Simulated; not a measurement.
# CeAg (Pm-3m): phonon inputs changed

Aim: a phonon run on CeAg (Pm-3m) at the usual settings, then tests of other inputs against it.

Program: an electronic-structure code. Level of theory: DFT PBEsol, scalar-relativistic, plane waves, PAW. Results are calculated unless marked as measured.

In doubt: a part-filled 4f shell, where there is one, can sit in one of many states, so energies may not be the lowest and differences between runs may mislead; derivatives with an open 4f shell can jump between states, which bears on forces and vibrations.

### 1. The structure

It takes space group Pm-3m (No. 221, cubic). The conventional cell has a = 3.653 Å, b = 3.653 Å, c = 3.653 Å, α = 90.00°, β = 90.00°, γ = 90.00°. Ce has 8 Ag at 3.16 Å nearest. Nearest to Ag lie 8 Ce at 3.16 Å. Farther neighbours are not listed.

### 2. Modes at Γ

The cell comes from relaxations at this level that are not shown. The zone centre comes first: it holds the modes that light can see, as far as symmetry allows. No field response is asked, since the mesh shows no gap.

Input file input.yaml:

```yaml
crystal:
  lattice:
    - [3.6533761017, 0.0, 0.0]
    - [0.0, 3.6533761017, 0.0]
    - [0.0, 0.0, 3.6533761017]
  atoms:
    - { symbol: Ce, position: [0.5, 0.5, 0.5], spin: 0.93 }
    - { symbol: Ag, position: [0.0, 0.0, 0.0] }
kpoints:
  mp_grid: { grid: [12, 12, 12] }
hamiltonian:
  xc: pbesol
scf:
  occupations: { method: gaussian, width: 0.15 }
output:
  eigenvalues: true
  populations: true
magnetization:
  spin_polarized: true
phonons:
  method: dfpt
```

Launch:

```console
$ dft run input.yaml --threads 8 --pin off --max-ram 14336MiB --backend cpu --events-out ev --progress --plain --runs-dir out
```

Numbers of over 12 decimals in the logs are rounded to 6 here.

Log:

```text
Warning: where an SCF of this run starts from atoms to list the orders of its open shells, Ce (site 0, from 0) starts with 0.97 μB on its 4f shell, in the place of the 0.93 μB that the deck gives it: an open f shell starts with all that it can hold by Hund's first rule. To start from spheres of the given moment, type scf.initial_density.shell_occupations: []
Ce: projections on atomic orbitals take those of the free atom [Kr 4d10] 4f1 5s2 5p6 5d1 6s2, of charge +0.00 (hamiltonian.pseudopotentials.projection_atoms); the dataset's partial waves leave at most 1.4e-5 of an orbital's norm unspanned inside its sphere
band count auto-derived: 26 (N_el = 31.0; filled up to band 16; 20 by the electrons, moments and atoms)
Engine: dft, aarch64-unknown-linux-gnu
Pseudopotentials: kind: paw
Pseudopotential: Ce, paw, valence charge 12, recommended cutoff 420 eV (normal), Ce.paw
Pseudopotential: Ag, paw, valence charge 19, recommended cutoff 420 eV (normal), Ag.paw
Functional definition: PBEsol
  exchange = pbesol_x
  correlation = pbesol_c
Crystal: 2 atoms, lattice volume = 48.762 Å³
Basis set: ecut = 420 eV, 949 PW (Γ), exchange–correlation on 50×50×50 points (8 copies of the dense FFT grid, shifted against one another)
Bands: 26, of which v1, the nominal top of the filled ones, is band 16 counted from 1 (15 counted from 0)
Symmetry: 48 space group operations
Space group: Pm-3m (ITA 221), of the structure as read, at distance tolerance 3.7e-5 Å
Magnetic group: BNS 221.92 (UNI 1594), of the structure as read, at distance tolerance 3.7e-5 Å
k-points: 84 of 1728
Non-local potential: Ce, projectors of the file, l = 0: 3, l = 1: 2, l = 2: 2, l = 3: 3
Non-local potential: Ag, projectors of the file, l = 0: 3, l = 1: 2, l = 2: 2, l = 3: 1
PAW form: soft (Blöchl's): semilocal exchange-correlation on the pseudo side does not see the compensation charge
PAW frozen core: Ce, regenerated for the run's functional, and the local potential with it (the file was generated under x = pbe(κ = 0.804, μ = 0.219515), c = pbe(β = 0.066725))
PAW frozen core: Ag, regenerated for the run's functional, and the local potential with it (the file was generated under x = pbe(κ = 0.804, μ = 0.219515), c = pbe(β = 0.066725))
PAW one-centre angular grid: Ce, 590 points (default); XC on 64 Gauss nodes
PAW one-centre angular grid: Ag, 590 points (default); XC on 64 Gauss nodes
Initial density: superposition of atomic densities (chi_scale 0.1, normalization cell, long waves kept (reshape's long-wave potential 0.00 eV rms))
Starting moments: Σ|m| = 0.93 μB on 1 of 2 sites
Initial wavefunctions: pseudopotential atomic-orbital guess
Functional: x = pbesol(κ = 0.804, μ = 0.123457), c = pbesol(β = 0.046)
SCF 1 converged in 13 iterations: F = -14007.059772 eV  dr2 = 1.06e-8
  greatest PAW one-centre occupation: 1.001 electrons in one spin orbital (limit 2), on the Ag atom at site 1 (counted from 0), in its partial waves of l = 0
a single point of the input's cell can leave the moments in the input for a lower state (scf.lower_state_search): this run first made a single point of its cell. This run's own SCFs start from the density of the state that the single point found, with the moments in the input. The single point stayed on the moments in the input.
k-points: 196 of 1728 (irreducible under 8 space group operations, time reversal used)
Initial density: read from a saved state, or passed on in memory by an earlier SCF of this step, an earlier step, the calling program or the single point that the run made first
Stability of the state it starts from, as read at its close in the collinear treatment: not read negative (Ritz values of 1 − χ₀K, real part plus size of imaginary part, from 0.57 to 0.63, by its mixing steps under the symmetry group of the SCF that read it); its run was given moments
Starting moments: Σ|m| = 0.93 μB on 1 of 2 sites; this step starts from the density that it was given
iter 1 solved again at ethr=7.18e-10 eV; its pass at ethr=3.10e-3 eV (dr2=2.23e-7 eV) is discarded
SCF iter   1: F=—  HF=-14007.059772 eV  |F-HF|=—  |Δ(HF+E_count)|=         —  Δρ=4.74e-7 (↑3.85e-7 ↓4.74e-7)  dr2=2.11e-10  dr2_m=2.61e-11  M=1.012 μB ∫|m|=1.016 μB  β_m=0.65  ethr=7.18e-10  ⟨swp⟩=5.2  Hψ=82182  notcnv=0
preconditioner: auto → Kerker (q_TF=auto, 2.530 Å⁻¹)  [metal: Δε(μ)=0.001 eV  Ē_g=9.146 eV  σ=0.150 eV  W_gap=0.01  n_scr=18 (ndim 8)  ℏωp=24.4 eV  f_vac=0.004  D(μ)=7.96/eV (n_scr^D=122)]
spin=Collinear: Kerker preconditioning applied to the charge; magnetization (m = ρ↑ − ρ↓) channel mixes plain (no charge-response kernel on spin).
SCF iter   2: F=—  HF=-14007.059772 eV  |F-HF|=—  |Δ(HF+E_count)|=   6.05e-7  Δρ=1.65e-7 (↑1.65e-7 ↓1.60e-7)  dr2=5.05e-11  dr2_m=1.87e-12  M=1.012 μB ∫|m|=1.016 μB  β_m=0.51  ethr=1.00e-12  ⟨swp⟩=3.0  Hψ=19022  notcnv=0
SCF iter   3: F=—  HF=-14007.059772 eV  |F-HF|=—  |Δ(HF+E_count)|=  3.64e-12  Δρ=1.34e-7 (↑1.34e-7 ↓9.50e-8)  dr2=2.18e-11  dr2_m=1.19e-12  M=1.012 μB ∫|m|=1.016 μB  β_m=0.75  ethr=1.00e-12  ⟨swp⟩=1.0  Hψ=10192  notcnv=0
SCF iter   4: F=—  HF=-14007.059772 eV  |F-HF|=—  |Δ(HF+E_count)|=  3.09e-11  Δρ=6.01e-8 (↑6.01e-8 ↓2.61e-8)  dr2=2.72e-12  dr2_m=2.57e-13  M=1.012 μB ∫|m|=1.016 μB  β_m=0.88  ethr=1.00e-12  ⟨swp⟩=1.2  Hψ=10260  notcnv=0
SCF iter   5: F=-14007.059772 eV  HF=-14007.059772 eV  |F-HF|=0.00e0  |Δ(HF+E_count)|=  1.82e-12  Δρ=1.05e-8 (↑1.05e-8 ↓9.90e-9)  dr2=1.22e-13  dr2_m=5.75e-15  M=1.012 μB ∫|m|=1.016 μB  ethr=1.00e-12  ⟨swp⟩=4.5  Hψ=40584  notcnv=0
SCF 2 converged in 5 iterations: F = -14007.059772 eV  dr2 = 1.22e-13
DFPT response loops at Γ: preconditioner auto → Kerker (q_TF=auto, 2.530 Å⁻¹) (partly filled bands, converged f_vac=0.004); β = 1.00, the filter's whole step (`scf.mixing.beta` (0.30) is not read by the response loops under this deck's `scf.mixing.preconditioner`; to damp them name `kerker` or `kerker_dos`, under which they read `scf.mixing.beta`, and type it under 1.00, their step now; both keys bind the ground state too); Broyden in place of MSR1
SCF converged after 5 iterations
Magnetization: 1.0125 μB (16.0062 up, 14.9938 down)
Absolute magnetization: 1.0185 μB (∫|ρ↑−ρ↓|, with the PAW one-centre terms)
Spin contamination: 0.0092 ħ² per cell (⟨S²⟩ above its minimum at these occupations)
Per-site moments (μB) at R_I (Å): [(0.844463, 1.305116), (0.015633, 1.305116)]
Free energy (F): -14007.059772 eV
Harris-Foulkes:  -14007.059772 eV  (|F-HF|=0.00e0)
Internal energy: -14006.970206 eV  (E = F + TS)
E sigma→0 (E₀):  -14007.014989 eV
Entropy (-TS):   -0.089566 eV (-44.783 meV/atom)
Fermi energy:    14.934098 eV
--- Per-component energies (eV) ---
  E_band       = -289.116259
  E_kinetic    = 896.533987
  E_local      = -3178.359900  (includes V_loc(G=0)·N_el)
  E_nonlocal   = 44.224900
  E_hartree    = 1403.063455
  E_xc         = -404.803963
  E_vxc        = -480.763955  (∫ρ·V_xc dr)
  E_paw        = -9223.782176  (= ΣΔE_a)
  E_vpaw       = -376.878492  (= ΣTr[D̂ρ^β])
  E_aug_tail   = 0.000282  (compensation charges beyond the density's cutoff)
  E_ewald      = -3544.395826
  E_core_change = 0.549035  (= ΣΔE_core)
  E_smearing   = -0.089566  (= −TS)
  E_closure    = 0.000000  (closes the sum)
  Σ components = -14007.059772   (vs F -14007.059772, Δ=0.00e0)
--- Band table (eV; the first three rows and the last of 392) ---
  k-point 0 ↑: bands = [... 12 lower, 10.1317, 10.1317, 15.0233, 15.0233, 15.1090, 15.1090, 15.1090, 15.1105, ... 6 higher]
  k-point 1 ↑: bands = [... 12 lower, 10.1291, 10.1354, 14.9863, 15.0090, 15.1162, 15.1162, 15.1197, 15.1199, ... 6 higher]
  k-point 2 ↑: bands = [... 12 lower, 10.1230, 10.1456, 14.8990, 14.9867, 15.1297, 15.1385, 15.1385, 15.1458, ... 6 higher]
  k-point 195 ↓: bands = [... 12 lower, 10.6113, 13.1370, 13.1370, 13.1370, 14.6502, 15.6657, 15.6657, 15.6657, ... 6 higher]
--- Phonons (Γ-DFPT): 2 representative perturbations + reference, on 196 of 1728 k-points (Σ response iterations 6) ---
  k mesh reduced under 8 symmetry operations, with k and −k counted as one. Each operation leaves every solved perturbation unchanged. A smaller set is not used because it would not reduce the number of displacements times k-points to solve
  ASR residual: 1.008e-4 → 0.000e0 eV/Å²; symmetrization residual: 1.766e-6 eV/Å²
  ASR residual per site (eV/Å²): 5.59e-6 1.01e-4
  Γ frequencies (cm⁻¹): 0.00 0.00 0.00 110.19 110.19 110.19
  non-analytic LO–TO correction: not included (Born effective charges unavailable; polar crystals: no LO–TO splitting at Γ)
--- Löwdin populations: 2 sites ---
  site symbol       q [e]    m [muB]
     0     Ce     12.3417     1.0080
     1     Ag     18.5362    -0.0053
  spilling = 0.003937 (of n_electrons = 31.000000)
```

The job ended after 20 s (8 threads of Arm Neoverse V2, shared host; peak memory 1.4 GiB; 2.3 min of CPU time).

Numbers from this step:

* magnetization: 1.012 μB
* absolute magnetization: 1.018 μB
* site moments: 0.8445, 0.01563 μB
* volume per atom: 24.38 Å³
* gap on the k-mesh: 0 eV
* sum-rule residual before enforcement: 1.01e-4 eV/Å²
* point group: m-3m
* highest optical mode at the zone centre (no LO-TO term): 110.2 cm⁻¹
* lowest optical zone-centre mode: 110.2 cm⁻¹

Patterns of degenerate modes are one choice out of their space. Modes at Γ, with each element's share of the kinetic energy:

```csv
mode,frequency (cm⁻¹),symmetry,Ce %,Ag %
1,0.0,acoustic,57,43
2,0.0,acoustic,57,43
3,0.0,acoustic,57,43
4,110.2,T1u,43,57
5,110.2,T1u,43,57
6,110.2,T1u,43,57
```

Displacements in mode 5 (110.2 cm⁻¹), the largest set to 1:
```
Ce1 -0.77  0.00  0.00
Ag2  1.00  0.00  0.00
```

Before it was imposed, the acoustic sum rule was missed by 1.0e-4 eV/Å². Small misses are needed for a sound result but don't prove that mesh and cutoff are converged. The lowest optical mode is real, 110 cm⁻¹.

### 3. Phonons on a q mesh

Stability and thermal properties need the whole zone. Linear response on a 4×4×4 q mesh gives force constants as far as a supercell of that size would.

Changes to input.yaml since step 2:

```diff
@@ -21 +21,8 @@
   method: dfpt
+  qmesh: [4, 4, 4]
+  temperatures: { t_max: 1000, t_step: 50 }
+  qpath:
+    path:
+      - [[0.0, 0.0, 0.0], [0.0, 0.5, 0.0], [0.5, 0.5, 0.0], [0.0, 0.0, 0.0], [0.5, 0.5, 0.5], [0.0, 0.5, 0.0]]
+      - [[0.5, 0.5, 0.5], [0.5, 0.5, 0.0]]
+    npoints: 10
```

Log:

```text
[...]
Crystal: 2 atoms, lattice volume = 48.762 Å³
Basis set: ecut = 420 eV, 949 PW (Γ), exchange–correlation on 50×50×50 points (8 copies of the dense FFT grid, shifted against one another)
Bands: 26, of which v1, the nominal top of the filled ones, is band 16 counted from 1 (15 counted from 0)
Symmetry: 48 space group operations
[...]
k-points: 84 of 1728
[...]
Starting moments: Σ|m| = 0.93 μB on 1 of 2 sites
[...]
SCF 1 converged in 13 iterations: F = -14007.059772 eV  dr2 = 1.06e-8
[...]
SCF iter   5: F=-14007.059772 eV  HF=-14007.059772 eV  |F-HF|=5.46e-12  |Δ(HF+E_count)|=  5.46e-12  Δρ=1.01e-7 (↑1.01e-7 ↓1.32e-8)  dr2=5.89e-12  dr2_m=9.60e-13  M=1.012 μB ∫|m|=1.016 μB  ethr=1.00e-12  ⟨swp⟩=4.4  Hψ=17186  notcnv=0
SCF 2 converged in 5 iterations: F = -14007.059772 eV  dr2 = 5.89e-12
[...]
SCF iter   4: F=-14007.059772 eV  HF=-14007.059772 eV  |F-HF|=0.00e0  |Δ(HF+E_count)|=    0.00e0  Δρ=3.21e-8 (↑3.21e-8 ↓1.00e-8)  dr2=8.69e-13  dr2_m=6.21e-14  M=1.012 μB ∫|m|=1.016 μB  ethr=1.00e-12  ⟨swp⟩=2.2  Hψ=10407  notcnv=0
SCF 3 converged in 4 iterations: F = -14007.059772 eV  dr2 = 8.69e-13
phonons: the bands overlap, so this run is a metal and interpolates without the dipole-dipole term. If the crystal is really an insulator or semiconductor, its LO-TO splitting is missing
NSCF: frozen V_eff on 84 k-points
[...]
DFPT response loops at q = (0, 0, 0) (fractional): preconditioner auto → Kerker (q_TF=auto, 2.530 Å⁻¹) (partly filled bands, converged f_vac=0.004); β = 1.00, the filter's whole step (`scf.mixing.beta` (0.30) is not read by the response loops under this deck's `scf.mixing.preconditioner`; to damp them name `kerker` or `kerker_dos`, under which they read `scf.mixing.beta`, and type it under 1.00, their step now; both keys bind the ground state too); Broyden in place of MSR1
[...]
SCF converged after 5 iterations
Magnetization: 1.0125 μB (16.0062 up, 14.9938 down)
Absolute magnetization: 1.0185 μB (∫|ρ↑−ρ↓|, with the PAW one-centre terms)
[...]
Per-site moments (μB) at R_I (Å): [(0.844463, 1.305116), (0.015633, 1.305116)]
Free energy (F): -14007.059772 eV
[...]
Internal energy: -14006.970206 eV  (E = F + TS)
E sigma→0 (E₀):  -14007.014989 eV
Entropy (-TS):   -0.089566 eV (-44.783 meV/atom)
Fermi energy:    14.934098 eV
[...]
--- Band table (eV; the first three rows and the last of 168) ---
  k-point 0 ↑: bands = [... 12 lower, 10.1317, 10.1317, 15.0233, 15.0233, 15.1090, 15.1090, 15.1090, 15.1105, ... 6 higher]
  k-point 1 ↑: bands = [... 12 lower, 10.1291, 10.1354, 14.9863, 15.0090, 15.1162, 15.1162, 15.1197, 15.1199, ... 6 higher]
  k-point 2 ↑: bands = [... 12 lower, 10.1230, 10.1456, 14.8990, 14.9867, 15.1297, 15.1384, 15.1384, 15.1458, ... 6 higher]
  k-point 83 ↓: bands = [... 12 lower, 10.6113, 13.1370, 13.1370, 13.1370, 14.6502, 15.6657, 15.6657, 15.6657, ... 6 higher]
--- Phonons (Γ-DFPT): 2 representative perturbations + reference (Σ response iterations 6) ---
  ASR residual: 1.186e-4 → 0.000e0 eV/Å²; symmetrization residual: 1.232e-5 eV/Å²
  ASR residual per site (eV/Å²): 6.99e-5 1.19e-4
  Γ frequencies (cm⁻¹): 0.00 0.00 0.00 110.19 110.19 110.19
--- Phonons (arbitrary-q DFPT): 10 irreducible q on the 4×4×4 mesh ---
  q = [0.0000, 0.0000, 0.0000] (star 1, of the zone-centre solve; hermiticity 9.06e-6, symmetrization 1.02e-11): -0.00 -0.00 0.00 110.19 110.19 110.19
  q = [0.0000, 0.0000, 0.2500] (star 6, 4 solved perturbations in 1848 linear systems a pass and spin channel, the states on 588 of 1728 k-point pairs; hermiticity 7.78e-6, symmetrization 2.80e-12): 39.15 39.15 53.07 98.60 103.09 103.09
[...]
q = [0.0000, 0.2500, -0.5000] (star 12, 6 solved perturbations on 588 of 1728 k-point pairs; hermiticity 1.22e-5, symmetrization 1.78e-13): -33.37 33.50 67.63 84.31 105.62 112.47
[...]
sum rule: each row above includes the acoustic sum rule's correction from the zone centre's row sums; it moved no ω² by more than (0.55 cm⁻¹)²
  mesh force constants: q→R imaginary residual 4.91e-18; ASR residual 1.186e-4 → 0.000e0 eV/Å²; symmetrization residual 1.332e-15 eV/Å²
  interpolated dispersion: 62 rows × 6 modes
  density of states and harmonic sums: on the 20×20×20 q-mesh, interpolated from the force constants of a 4×4×4 supercell (no non-analytic term)
  largest difference from the sums on the solved wave vectors: F 1.32e-2 eV, S 1.94e-5 and C_V 6.20e-6 eV/K
  zero-point energy: 0.025217 eV/cell   skipped modes (ω ≤ 0): 207, of them read as no rigid motion or as one in doubt: 204 (7.748e-1 modes/cell left out, lowest -51.10 cm⁻¹)   left out of the sums: 1.29e-1 of the cell's modes: C_V's classical limit lies that fraction below 3 k_B per atom; for a crystal, a wire or a layer, F and S can be off by more, and a phonons.interpolated_qmesh denser along its periods is the remedy for the sampling
--- Löwdin populations: 2 sites ---
  site symbol       q [e]    m [muB]
     0     Ce     12.3417     1.0080
     1     Ag     18.5362    -0.0053
  spilling = 0.003937 (of n_electrons = 31.000000)
```

Run time: 9.2 min. Hardware: 8 threads; peak memory 5.6 GiB.

Numbers from this step:

| Property | Result |
| --- | --- |
| sum-rule residual before enforcement | 1.19e-4 eV/Å² |
| lowest frequency on the path | -51.10 cm⁻¹ |
| highest frequency on the path or at a solved wavevector | 117.2 cm⁻¹ |
| lowest mode on the q mesh (acoustic modes at Γ apart) | -51.1 cm⁻¹ |

Frequencies (cm⁻¹) solved at each irreducible wavevector; negative means imaginary. Frequencies by wavevector, by row:

```csv
q in reciprocal lattice units,star,mode 1,mode 2,mode 3,mode 4,mode 5,mode 6
0 0 0,1,0,0,0,110.2,110.2,110.2
0 0 0.25,6,39.1,39.1,53.1,98.6,103.1,103.1
0 0 -0.5,3,70.1,70.1,75.4,84.6,84.6,93.4
0 0.25 0.25,12,-29.3,52.1,65.2,88.4,96.6,112.2
0 0.25 -0.5,12,-33.4,33.5,67.6,84.3,105.6,112.5
0 -0.5 -0.5,3,-51.1,-51.1,66.6,83.4,117.2,117.2
0.25 0.25 0.25,8,29.8,29.8,40.8,100,103.5,103.5
0.25 0.25 -0.5,12,-25.2,34.3,66.8,82.4,103.2,110.9
0.25 -0.5 -0.5,6,14.6,14.6,61.1,82.2,109.3,109.3
-0.5 -0.5 -0.5,1,74,74,74,89.3,89.3,89.3
```

Symmetry leaves 10 wavevectors to solve. The lowest mode among them, the acoustic zeros apart, lies at q = (0, -0.5, -0.5) and is imaginary, 51.1i cm⁻¹, so the energy falls along it.

[end of part 1 of 2]

[Logs are printed without paths, hosts, clocks, repeated set-up lines and the standing remarks that a program may print on its own settings, such as how far it seeks lower states.]

[Hosts, paths, dates, database ids (printed as entryN), source tags and the programs' standing remarks are cut or masked in the printed files.]
